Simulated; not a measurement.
# Quasi-harmonic thermodynamics of Mg3Sb2 (P-3m1), part 3 of 3

How much does Mg3Sb2 expand with temperature?

DFT PBE, scalar-relativistic, plane waves, PAW; PAW set soft_1 (the session's first sound run).

So far. Step 4 (Tight relaxation): The residual pressure is -9.1e-4 GPa, small enough for phonons. Step 5 (A new level, relaxed again): The residual pressure is -3.1e-4 GPa, small enough for phonons. The relaxed cell has a = 4.519, c = 7.143 Å (conventional setting).

The database entry behind the starting cell differs from later determinations by our own check (about 0.5 % long), so it need not match the best structure at ambient conditions.

In doubt: the dispersion correction can have small steps in the geometry for these elements, which bears on fits and elastic values.

## (6) The quasi-harmonic study

Level of this step: DFT PBE+D3(BJ), scalar-relativistic, plane waves, PAW; PAW set soft_1.

Thermal expansion follows from how the free energy of the vibrations (and of the electrons in a metal) changes with strain, so the program makes strained cells, their phonons and a fit in one run.

Input file input.yaml:

```yaml
crystal:
  lattice:
    - [4.5194867882, 0.0, 0.0]
    - [-2.2597433941, 3.9139903706, 0.0]
    - [0.0, 0.0, 7.1425220611]
  atoms:
    - { symbol: Mg, position: [0.3333333333, 0.6666666667, 0.6314496408] }
    - { symbol: Mg, position: [0.6666666667, 0.3333333333, 0.3685503592] }
    - { symbol: Mg, position: [0.0, 0.0, 0.0] }
    - { symbol: Sb, position: [0.3333333333, 0.6666666667, 0.2231796283] }
    - { symbol: Sb, position: [0.6666666667, 0.3333333333, 0.7768203717] }
kpoints:
  mp_grid: { grid: [10, 10, 6] }
hamiltonian:
  xc: pbe
  dispersion: d3bj
  pseudopotentials: { kind: paw, paw: { folder: soft_1 } }
scf:
  occupations: { method: gaussian, width: 0.01 }
  lower_state_search: "off"
output:
  eigenvalues: true
phonons:
  method: dfpt
  qmesh: [2, 2, 1]
  temperatures: { t_max: 800.0, t_step: 50 }
  thermal_expansion: {}
```

Run with:

```
> dft run input.yaml --threads 8 --pin off --max-ram 16384MiB --backend cpu --events-out ev --progress --plain --runs-dir out
```

Numbers of over 12 decimals in the logs are rounded to 6 here.

What it wrote:

```text
[...]
Crystal: 5 atoms, lattice volume = 126.346 Å³
Basis set: ecut = 487.2 eV, 3067 PW (Γ), exchange–correlation on 72×72×108 points (8 copies of the dense FFT grid, shifted against one another)
Bands: 36, of which v1, the nominal top of the filled ones, is band 30 counted from 1 (29 counted from 0)
Symmetry: 12 space group operations
[...]
k-points: 72 of 600
[...]
SCF iter   1: F=—  HF=-18744.327231 eV  |F-HF|=—  |Δ(HF+E_count)|=         —  Δρ=2.94e-2  dr2=1.28e0  ethr=3.10e-3  ⟨swp⟩=8.3  Hψ=12442  notcnv=0
[...]
SCF iter  11: F=-18744.208987 eV  HF=-18744.208987 eV  |F-HF|=1.09e-11  |Δ(HF+E_count)|=  8.37e-11  Δρ=9.89e-8  dr2=1.96e-11  ethr=1.00e-12  ⟨swp⟩=11.8  Hψ=11605  notcnv=0
SCF 1 converged in 11 iterations: F = -18744.208987 eV  dr2 = 1.96e-11
[...]
relax step   1: F+E_penalty+E_count = -18744.20898665 eV  Δ(F+E_penalty+E_count) = +0.000e0 eV  max|allowed force component| = 6.393e-4 eV/Å  Δτ_max = 0.0000 Å  (11 SCF iters, accepted)
[...]
SCF iter   5: F=-18744.208987 eV  HF=-18744.208987 eV  |F-HF|=0.00e0  |Δ(HF+E_count)|=  3.64e-11  Δρ=6.46e-8  dr2=1.27e-11  ethr=1.00e-12  ⟨swp⟩=4.8  Hψ=8610  notcnv=0
SCF 2 converged in 5 iterations: F = -18744.208987 eV  dr2 = 1.27e-11
relax step   2: F+E_penalty+E_count = -18744.20898663 eV  Δ(F+E_penalty+E_count) = +1.836e-8 eV  max|allowed force component| = 7.326e-4 eV/Å  Δτ_max = 0.0002 Å  (5 SCF iters, rejected (line search))
SCF iter   1: F=—  HF=-18744.209043 eV  |F-HF|=—  |Δ(HF+E_count)|=         —  Δρ=4.16e-6  dr2=2.02e-8  ethr=2.80e-10  ⟨swp⟩=3.0  Hψ=5650  notcnv=0
[...]
SCF iter   4: F=-18744.208987 eV  HF=-18744.208987 eV  |F-HF|=1.82e-11  |Δ(HF+E_count)|=  7.28e-12  Δρ=1.48e-7  dr2=2.87e-11  ethr=1.00e-12  ⟨swp⟩=7.4  Hψ=10782  notcnv=0
SCF 3 converged in 4 iterations: F = -18744.208987 eV  dr2 = 2.87e-11
relax step   3: F+E_penalty+E_count = -18744.20898672 eV  Δ(F+E_penalty+E_count) = -6.519e-8 eV  max|allowed force component| = 4.088e-6 eV/Å  Δτ_max = 0.0001 Å  (4 SCF iters, accepted)
SCF converged after 4 iterations
Free energy (F): -18744.208987 eV
[...]
Internal energy: -18744.208987 eV  (E = F + TS)
E sigma→0 (E₀):  -18744.208987 eV
Fermi energy:    7.929186 eV
[...]
--- Stress (GPa, compression-positive) ---
       -0.001440       0.000000       0.000000
        0.000000      -0.001440      -0.000000
        0.000000      -0.000000       0.000683
  P = ⅓ Tr σ = -0.0007 GPa (-0.007 kbar)
--- Band table (eV; the first three rows and the last of 72) ---
  k-point 0: bands = [... 26 lower, 6.6929, 7.4284, 7.4284, 7.8542, 9.1201, 9.1236, 10.9159, 10.9159, ... 2 higher]
  k-point 1: bands = [... 26 lower, 6.7385, 7.0782, 7.3778, 7.3778, 9.1912, 9.6599, 10.7703, 10.7703, ... 2 higher]
  k-point 2: bands = [... 26 lower, 6.8664, 6.8664, 7.2380, 7.2380, 9.4080, 9.9656, 10.6000, 10.6000, ... 2 higher]
  k-point 71: bands = [... 26 lower, 3.8984, 4.5103, 6.7695, 6.8010, 9.5736, 9.6328, 10.4597, 10.6108, ... 2 higher]
── thermal expansion: 5 new cells, 5 in all ──
thermal expansion: variable-cell relaxation of cell 1
thermal expansion: relaxation of cell 1
thermal expansion: relaxation of cell 2
thermal expansion: relaxation of cell 3
thermal expansion: relaxation of cell 4
thermal expansion: relaxation of cell 5
── thermal expansion: 3 new cells, 8 in all ──
thermal expansion: relaxation of cell 6
thermal expansion: electrons of cell 6
thermal expansion: phonons of cell 6
WARN: thermal expansion, phonons of cell 6: eigensolver did not converge (k=4): 1 band(s) unlocked after 20 sweeps at ethr=2.13e-12 eV (storage-precision floor; scheduled 1.00e-12 eV) (lowest unlocked band 35, counted from 0; max residual 7.81e-6 eV among the unlocked bands, 7.81e-6 eV over every band)
thermal expansion: relaxation of cell 7
thermal expansion: relaxation of cell 8
thermal expansion: electrons of cell 1
thermal expansion: electrons of cell 2
thermal expansion: electrons of cell 3
thermal expansion: electrons of cell 4
thermal expansion: electrons of cell 5
thermal expansion: electrons of cell 7
thermal expansion: electrons of cell 8
thermal expansion: phonons of cell 7
[...]
thermal expansion: phonons of cell 8
[...]
── thermal expansion: 10 new cells, 18 in all ──
thermal expansion: relaxation of cell 9
thermal expansion: relaxation of cell 10
thermal expansion: relaxation of cell 11
thermal expansion: relaxation of cell 12
thermal expansion: relaxation of cell 13
thermal expansion: relaxation of cell 14
thermal expansion: relaxation of cell 15
thermal expansion: relaxation of cell 16
thermal expansion: relaxation of cell 17
thermal expansion: relaxation of cell 18
thermal expansion: electrons of cell 9
thermal expansion: electrons of cell 10
thermal expansion: electrons of cell 11
thermal expansion: electrons of cell 12
thermal expansion: electrons of cell 13
thermal expansion: electrons of cell 14
thermal expansion: electrons of cell 15
thermal expansion: electrons of cell 16
thermal expansion: electrons of cell 17
thermal expansion: electrons of cell 18
thermal expansion: phonons of cell 9
[...]
thermal expansion: phonons of cell 10
[...]
thermal expansion: phonons of cell 11
[...]
thermal expansion: phonons of cell 12
[...]
thermal expansion: phonons of cell 13
[...]
WARN: thermal expansion: eigensolver_not_converged in the phonons of 8 cells: 6, 7, 8, 9, 10, 11, 12, 13
WARN: thermal expansion: phonon_interpolation_lacks_dipole_term in the phonons of 8 cells: 6, 7, 8, 9, 10, 11, 12, 13
--- Relaxed structure (3 steps of the walk, 2 accepted, 0 SCFs on fresh bases) ---
  F+E_penalty+E_count = -18744.20898672 eV   max|allowed force component| = 4.088e-6 eV/Å
  atoms:
    - { symbol: Mg, position: [0.333333, 0.666667, 0.631445] }
    - { symbol: Mg, position: [0.666667, 0.333333, 0.368555] }
    - { symbol: Mg, position: [0.0, 0.0, 0.0] }
    - { symbol: Sb, position: [0.333333, 0.666667, 0.223192] }
    - { symbol: Sb, position: [0.666667, 0.333333, 0.776808] }
--- Thermal expansion: 18 cells in 3 rounds, 0 GPa ---
  no lower state was looked for at cell 6: scf.lower_state_search: off
  without vibrations: a 4.51941, b 4.51941, c 7.14263 Å, V 126.3436 Å³, B 47.08 GPa
  at 0 K: a 4.52888, b 4.52888, c 7.15606 Å, V 127.1119 Å³, B 46.22 GPa
  zero-point expansion: a +0.209, b +0.209, c +0.188, V +0.608 %
      T/K        a/Å        b/Å        c/Å       V/Å³ | expansion of a, b, c, V (1e-6/K)   | that of V in the mean from 25 °C | C_P, C_V (J/mol K of the cell) | B_T, B_S (GPa)
     0.00    4.52888    4.52888    7.15606   127.1119 |    0.00    0.00    0.00    0.00 |   35.28 |     0.000     0.000 |    46.22    46.22
   100.00    4.53027    4.53027    7.16201   127.2954 |    8.58    8.58   15.83   33.00 |   45.88 |    83.515    83.135 |    45.56    45.77
   200.00    4.53553    4.53553    7.17528   127.8278 |   13.62   13.62   20.24   47.47 |   50.40 |   112.406   110.872 |    44.21    44.82
   298.15    4.54207    4.54207    7.19020   128.4633 |   15.54   15.54   21.97   53.06 |       - |   120.969   118.194 |    42.73    43.74
   350.00    4.54582    4.54582    7.19854   128.8246 |   16.28   16.28   22.69   55.24 |   54.25 |   123.452   119.979 |    41.91    43.12
   450.00    4.55352    4.55352    7.21537   129.5636 |   17.56   17.56   24.04   59.15 |   56.41 |   126.868   121.926 |    40.23    41.86
   550.00    4.56181    4.56181    7.23326   130.3584 |   18.84   18.84   25.54   63.22 |   58.58 |   129.612   122.979 |    38.44    40.51
   650.00    4.57073    4.57073    7.25240   131.2147 |   20.25   20.25   27.36   67.85 |   60.87 |   132.282   123.650 |    36.51    39.05
   750.00    4.58035    4.58035    7.27307   132.1433 |   21.85   21.85   29.67   73.36 |   63.40 |   135.209   124.150 |    34.43    37.49
   800.00    4.58546    4.58546    7.28411   132.6393 |   22.75   22.75   31.08   76.58 |   64.78 |   136.855   124.369 |    33.32    36.67
  stiffness (GPa) against the strains that keep the symmetry, 3 along the crystal's axis
    without vibrations: C11 + C12 120.34, C13 24.29, C33 86.73
  the static fit leaves 0.001 meV an atom of the energies and, of the stresses, 0.000 GPa of each cell's largest along a strain (root mean squares over the cells), whose Pulay part it has at -0.007 GPa
  vibrations' free energy: its fit leaves 0.0006 meV an atom at the most
  the electrons' free energy at temperature is in it; its fit leaves 0.0006 meV an atom at the most
  free energies summed between the sampled wave vectors
  estimated error of the fitted expansion in any direction: up to 1.600e-6/K, at 800 K (an estimate, not a bound: it was exceeded on models of known expansion)
  the energies and the vibrations are of d3bj (s6 = 1.0, s8 = 0.7875, a1 = 0.4289, a2_bohr = 4.4407) at the weights and the pressure of the crystal at rest
  by sums over the sampled wave vectors an expansion of the volume parts by up to 2.63e-6/K
  by a static energy of one degree less an expansion of the volume parts by up to 0.07e-6/K
  band gaps on the cells' k-points are 0.060 to 0.238 eV
  eigensolver_not_converged in the phonons of 8 cells: 6, 7, 8, 9, 10, 11, 12, 13
  phonon_interpolation_lacks_dipole_term in the phonons of 8 cells: 6, 7, 8, 9, 10, 11, 12, 13
```

Run time: 37 min. Hardware: 8 threads of Arm Neoverse V2, shared host; peak memory 3.3 GiB.

Numbers from this step:

* pressure: -7.32e-4 GPa
* gap on the k-mesh: 0.1511 eV
* volume expansion coefficient at 298 K: 53.06 1e-6/K
* C_P at 298 K: 24.19 J/mol-atom/K
* entropy at 298 K: 37.19 J/mol-atom/K
* isothermal bulk modulus at 298 K: 42.73 GPa
* Grüneisen parameter at 298 K: 1.484
* volume at 298 K: 25.69 Å³/atom
* principal linear expansion coefficients at 298 K: 15.54, 15.54, 21.97 1e-6/K

Strained cells of the study; zero-point energy where phonons were solved; the pressures are stresses at a fixed cutoff and can carry an offset from the finite basis. Expansion cells, by row:

| cell | \|a\| (Å) | \|b\| (Å) | \|c\| (Å) | V (Å³/atom) | E - E_lowest (meV/atom) | pressure, compression positive (GPa) | gap (eV) | zero-point energy (meV/atom) |
| --- | --- | --- | --- | --- | --- | --- | --- | --- |
| 1 | 4.519 | 4.519 | 7.143 | 25.27 | 0 | -0.008 | 0.1511 | - |
| 2 | 4.556 | 4.556 | 7.2 | 25.88 | 2.091 | -1.08 | 0.1282 | - |
| 3 | 4.484 | 4.484 | 7.086 | 24.67 | 2.161 | 1.178 | 0.1726 | - |
| 4 | 4.497 | 4.497 | 7.213 | 25.27 | 0.75 | 0.026 | 0.2381 | - |
| 5 | 4.542 | 4.542 | 7.073 | 25.27 | 0.738 | -0.035 | 0.06443 | - |
| 6 | 4.52 | 4.52 | 7.143 | 25.27 | 0 | -0.017 | 0.1506 | 28.95 |
| 7 | 4.542 | 4.542 | 7.178 | 25.66 | 0.847 | -0.7 | 0.1364 | 28.28 |
| 8 | 4.509 | 4.509 | 7.178 | 25.27 | 0.182 | -0.001 | 0.1941 | 28.97 |
| 9 | 4.559 | 4.559 | 7.233 | 26.04 | 3.331 | -1.335 | 0.1435 | 27.62 |
| 10 | 4.579 | 4.579 | 7.279 | 26.44 | 7.375 | -1.932 | 0.1382 | 26.95 |
| 11 | 4.599 | 4.599 | 7.325 | 26.84 | 12.93 | -2.488 | 0.1319 | 26.29 |
| 12 | 4.573 | 4.573 | 7.203 | 26.09 | 3.819 | -1.429 | 0.1016 | 27.51 |
| 13 | 4.585 | 4.585 | 7.356 | 26.79 | 12.56 | -2.4 | 0.1718 | 26.39 |
| 14 | 4.475 | 4.475 | 7.072 | 24.53 | 3.358 | 1.485 | 0.1773 | - |
| 15 | 4.497 | 4.497 | 7.107 | 24.9 | 0.818 | 0.71 | 0.1642 | - |
| 16 | 4.631 | 4.631 | 7.398 | 27.48 | 24.55 | -3.285 | 0.12 | - |
| 17 | 4.532 | 4.532 | 7.294 | 25.95 | 3.529 | -1.14 | 0.2284 | - |
| 18 | 4.587 | 4.587 | 7.173 | 26.14 | 4.689 | -1.52 | 0.06024 | - |

Quasi-harmonic; a, b, c are the run's own cell vectors. Expansion, by row:

| T (K) | a (Å) | b (Å) | c (Å) | alpha (deg) | beta (deg) | gamma (deg) | cell volume (Å³/cell) | alpha_a (1e-6/K) | alpha_b (1e-6/K) | alpha_c (1e-6/K) | alpha_V (1e-6/K) | C_P (J/mol-atom/K) | C_V (J/mol-atom/K) | S (J/mol-atom/K) | B_T (GPa) | B_S (GPa) | Grueneisen | extrapolation | fit error (1e-6/K) |
| --- | --- | --- | --- | --- | --- | --- | --- | --- | --- | --- | --- | --- | --- | --- | --- | --- | --- | --- | --- |
| 0 | 4.529 | 4.529 | 7.156 | 90 | 90 | 120 | 127.1 | 0 | 0 | 0 | 0 | 0 | 0 | 0 | 46.22 | 46.22 | - | 0 | 0 |
| 50 | 4.529 | 4.529 | 7.157 | 90 | 90 | 120 | 127.1 | 2.51 | 2.51 | 8.85 | 13.87 | 8.713 | 8.706 | 5.256 | 46.07 | 46.11 | 1.124 | 0 | 0.24 |
| 100 | 4.53 | 4.53 | 7.162 | 90 | 90 | 120 | 127.3 | 8.58 | 8.58 | 15.83 | 33 | 16.7 | 16.63 | 14.03 | 45.56 | 45.77 | 1.386 | 0 | 0.29 |
| 150 | 4.533 | 4.533 | 7.168 | 90 | 90 | 120 | 127.5 | 11.86 | 11.86 | 18.74 | 42.46 | 20.58 | 20.39 | 21.64 | 44.91 | 45.32 | 1.436 | 0 | 0.3 |
| 200 | 4.536 | 4.536 | 7.175 | 90 | 90 | 120 | 127.8 | 13.62 | 13.62 | 20.24 | 47.47 | 22.48 | 22.17 | 27.85 | 44.21 | 44.82 | 1.457 | 0 | 0.3 |
| 250 | 4.539 | 4.539 | 7.183 | 90 | 90 | 120 | 128.1 | 14.74 | 14.74 | 21.22 | 50.7 | 23.54 | 23.11 | 32.99 | 43.47 | 44.28 | 1.472 | 0 | 0.32 |
| 298.1 | 4.542 | 4.542 | 7.19 | 90 | 90 | 120 | 128.5 | 15.54 | 15.54 | 21.97 | 53.06 | 24.19 | 23.64 | 37.19 | 42.73 | 43.74 | 1.484 | 0 | 0.37 |
| 300 | 4.542 | 4.542 | 7.191 | 90 | 90 | 120 | 128.5 | 15.57 | 15.57 | 22 | 53.14 | 24.21 | 23.66 | 37.34 | 42.7 | 43.71 | 1.485 | 0 | 0.37 |
| 350 | 4.546 | 4.546 | 7.199 | 90 | 90 | 120 | 128.8 | 16.28 | 16.28 | 22.69 | 55.24 | 24.69 | 24 | 41.11 | 41.91 | 43.12 | 1.497 | 0 | 0.43 |
| 400 | 4.55 | 4.55 | 7.207 | 90 | 90 | 120 | 129.2 | 16.93 | 16.93 | 23.36 | 57.21 | 25.06 | 24.22 | 44.44 | 41.08 | 42.5 | 1.51 | 0 | 0.47 |
| 450 | 4.554 | 4.554 | 7.215 | 90 | 90 | 120 | 129.6 | 17.56 | 17.56 | 24.04 | 59.15 | 25.37 | 24.39 | 47.41 | 40.23 | 41.86 | 1.523 | 0 | 0.51 |
| 500 | 4.558 | 4.558 | 7.224 | 90 | 90 | 120 | 130 | 18.19 | 18.19 | 24.76 | 61.14 | 25.66 | 24.5 | 50.09 | 39.35 | 41.2 | 1.537 | 0 | 0.54 |
| 550 | 4.562 | 4.562 | 7.233 | 90 | 90 | 120 | 130.4 | 18.84 | 18.84 | 25.54 | 63.22 | 25.92 | 24.6 | 52.55 | 38.44 | 40.51 | 1.551 | 0 | 0.59 |
| 600 | 4.566 | 4.566 | 7.243 | 90 | 90 | 120 | 130.8 | 19.52 | 19.52 | 26.4 | 65.44 | 26.19 | 24.67 | 54.82 | 37.49 | 39.79 | 1.567 | 0 | 0.67 |
| 650 | 4.571 | 4.571 | 7.252 | 90 | 90 | 120 | 131.2 | 20.25 | 20.25 | 27.36 | 67.85 | 26.46 | 24.73 | 56.92 | 36.51 | 39.05 | 1.583 | 0 | 0.8 |
| 700 | 4.575 | 4.575 | 7.263 | 90 | 90 | 120 | 131.7 | 21.02 | 21.02 | 28.44 | 70.47 | 26.74 | 24.78 | 58.9 | 35.49 | 38.29 | 1.6 | 0 | 0.99 |
| 750 | 4.58 | 4.58 | 7.273 | 90 | 90 | 120 | 132.1 | 21.85 | 21.85 | 29.67 | 73.36 | 27.04 | 24.83 | 60.75 | 34.43 | 37.49 | 1.619 | 0 | 1.25 |
| 800 | 4.585 | 4.585 | 7.284 | 90 | 90 | 120 | 132.6 | 22.75 | 22.75 | 31.08 | 76.58 | 27.37 | 24.87 | 62.51 | 33.32 | 36.67 | 1.639 | 0 | 1.6 |

Expansion coefficient against temperature; values in 1e-6/K:

| temperature (K) | volume | principal 1 | principal 3 |
| --- | --- | --- | --- |
| 0 | 0 | 0 | 0 |
| 50 | 13.9 | 2.51 | 8.85 |
| 100 | 33 | 8.58 | 15.8 |
| 150 | 42.5 | 11.9 | 18.7 |
| 200 | 47.5 | 13.6 | 20.2 |
| 250 | 50.7 | 14.7 | 21.2 |
| 298 | 53.1 | 15.5 | 22.0 |
| 300 | 53.1 | 15.6 | 22 |
| 350 | 55.2 | 16.3 | 22.7 |
| 400 | 57.2 | 16.9 | 23.4 |
| 450 | 59.1 | 17.6 | 24.0 |
| 500 | 61.1 | 18.2 | 24.8 |
| 550 | 63.2 | 18.8 | 25.5 |
| 600 | 65.4 | 19.5 | 26.4 |
| 650 | 67.8 | 20.2 | 27.4 |
| 700 | 70.5 | 21.0 | 28.4 |
| 750 | 73.4 | 21.9 | 29.7 |
| 800 | 76.6 | 22.8 | 31.1 |

At 298 K the volume expansion is 53.1 × 10⁻⁶/K and B_T is 42.7 GPa. The program raised the cutoff to 487.2 eV by itself: with no cutoff typed, the study takes about 1.16 times the default for its relaxations and scales it with the volume for the phonons.

## (7) Outcome

```
settings of these figures                        : PBE+D3(BJ), 487.2 eV, k 10×10×6, q 2×2×1
volume expansion coefficient at 298 K            : 53.06 1e-6/K
C_P at 298 K                                     : 24.19 J/mol-atom/K
entropy at 298 K                                 : 37.19 J/mol-atom/K
isothermal bulk modulus at 298 K                 : 42.73 GPa
Grüneisen parameter at 298 K                     : 1.484
volume at 298 K                                  : 25.69 Å³/atom
principal linear expansion coefficients at 298 K : 15.54, 15.54, 21.97 1e-6/K
```

What this shows: Near room temperature Mg3Sb2 expands by 53.1 × 10⁻⁶/K in volume by PBE+D3(BJ), with C_P = 24.2 J/(mol K) per mole of atoms and B_T = 42.7 GPa. The expansion is anisotropic: the principal values at 298 K run from 15.5 to 22.0 × 10⁻⁶/K. Between 298.15 and 800 K the bulk modulus falls by 22 % and the Grüneisen parameter grows; in this range the quasi-harmonic approximation, which lacks anharmonicity at fixed volume, tends to overshoot. C_P at room temperature is 97 % of the classical 3R an atom; C_V is 95 %, and the rest is expansion work. The log notes that a few bands missed the eigensolver's threshold in the phonon runs. The program warned that the phonons of some cells were interpolated without the dipole term. The dispersion term is taken with its C6 weights frozen at the crystal at rest, in the force constants and, in the expansion study, in the energies too.

[Logs are printed without paths, hosts, clocks, repeated set-up lines and the standing remarks that a program may print on its own settings, such as how far it seeks lower states.]

[Hosts, paths, dates, database ids (printed as entryN), source tags and the programs' standing remarks are cut or masked in the printed files.]

[A step with changed settings may run another functional than the one named; its input shows which.]
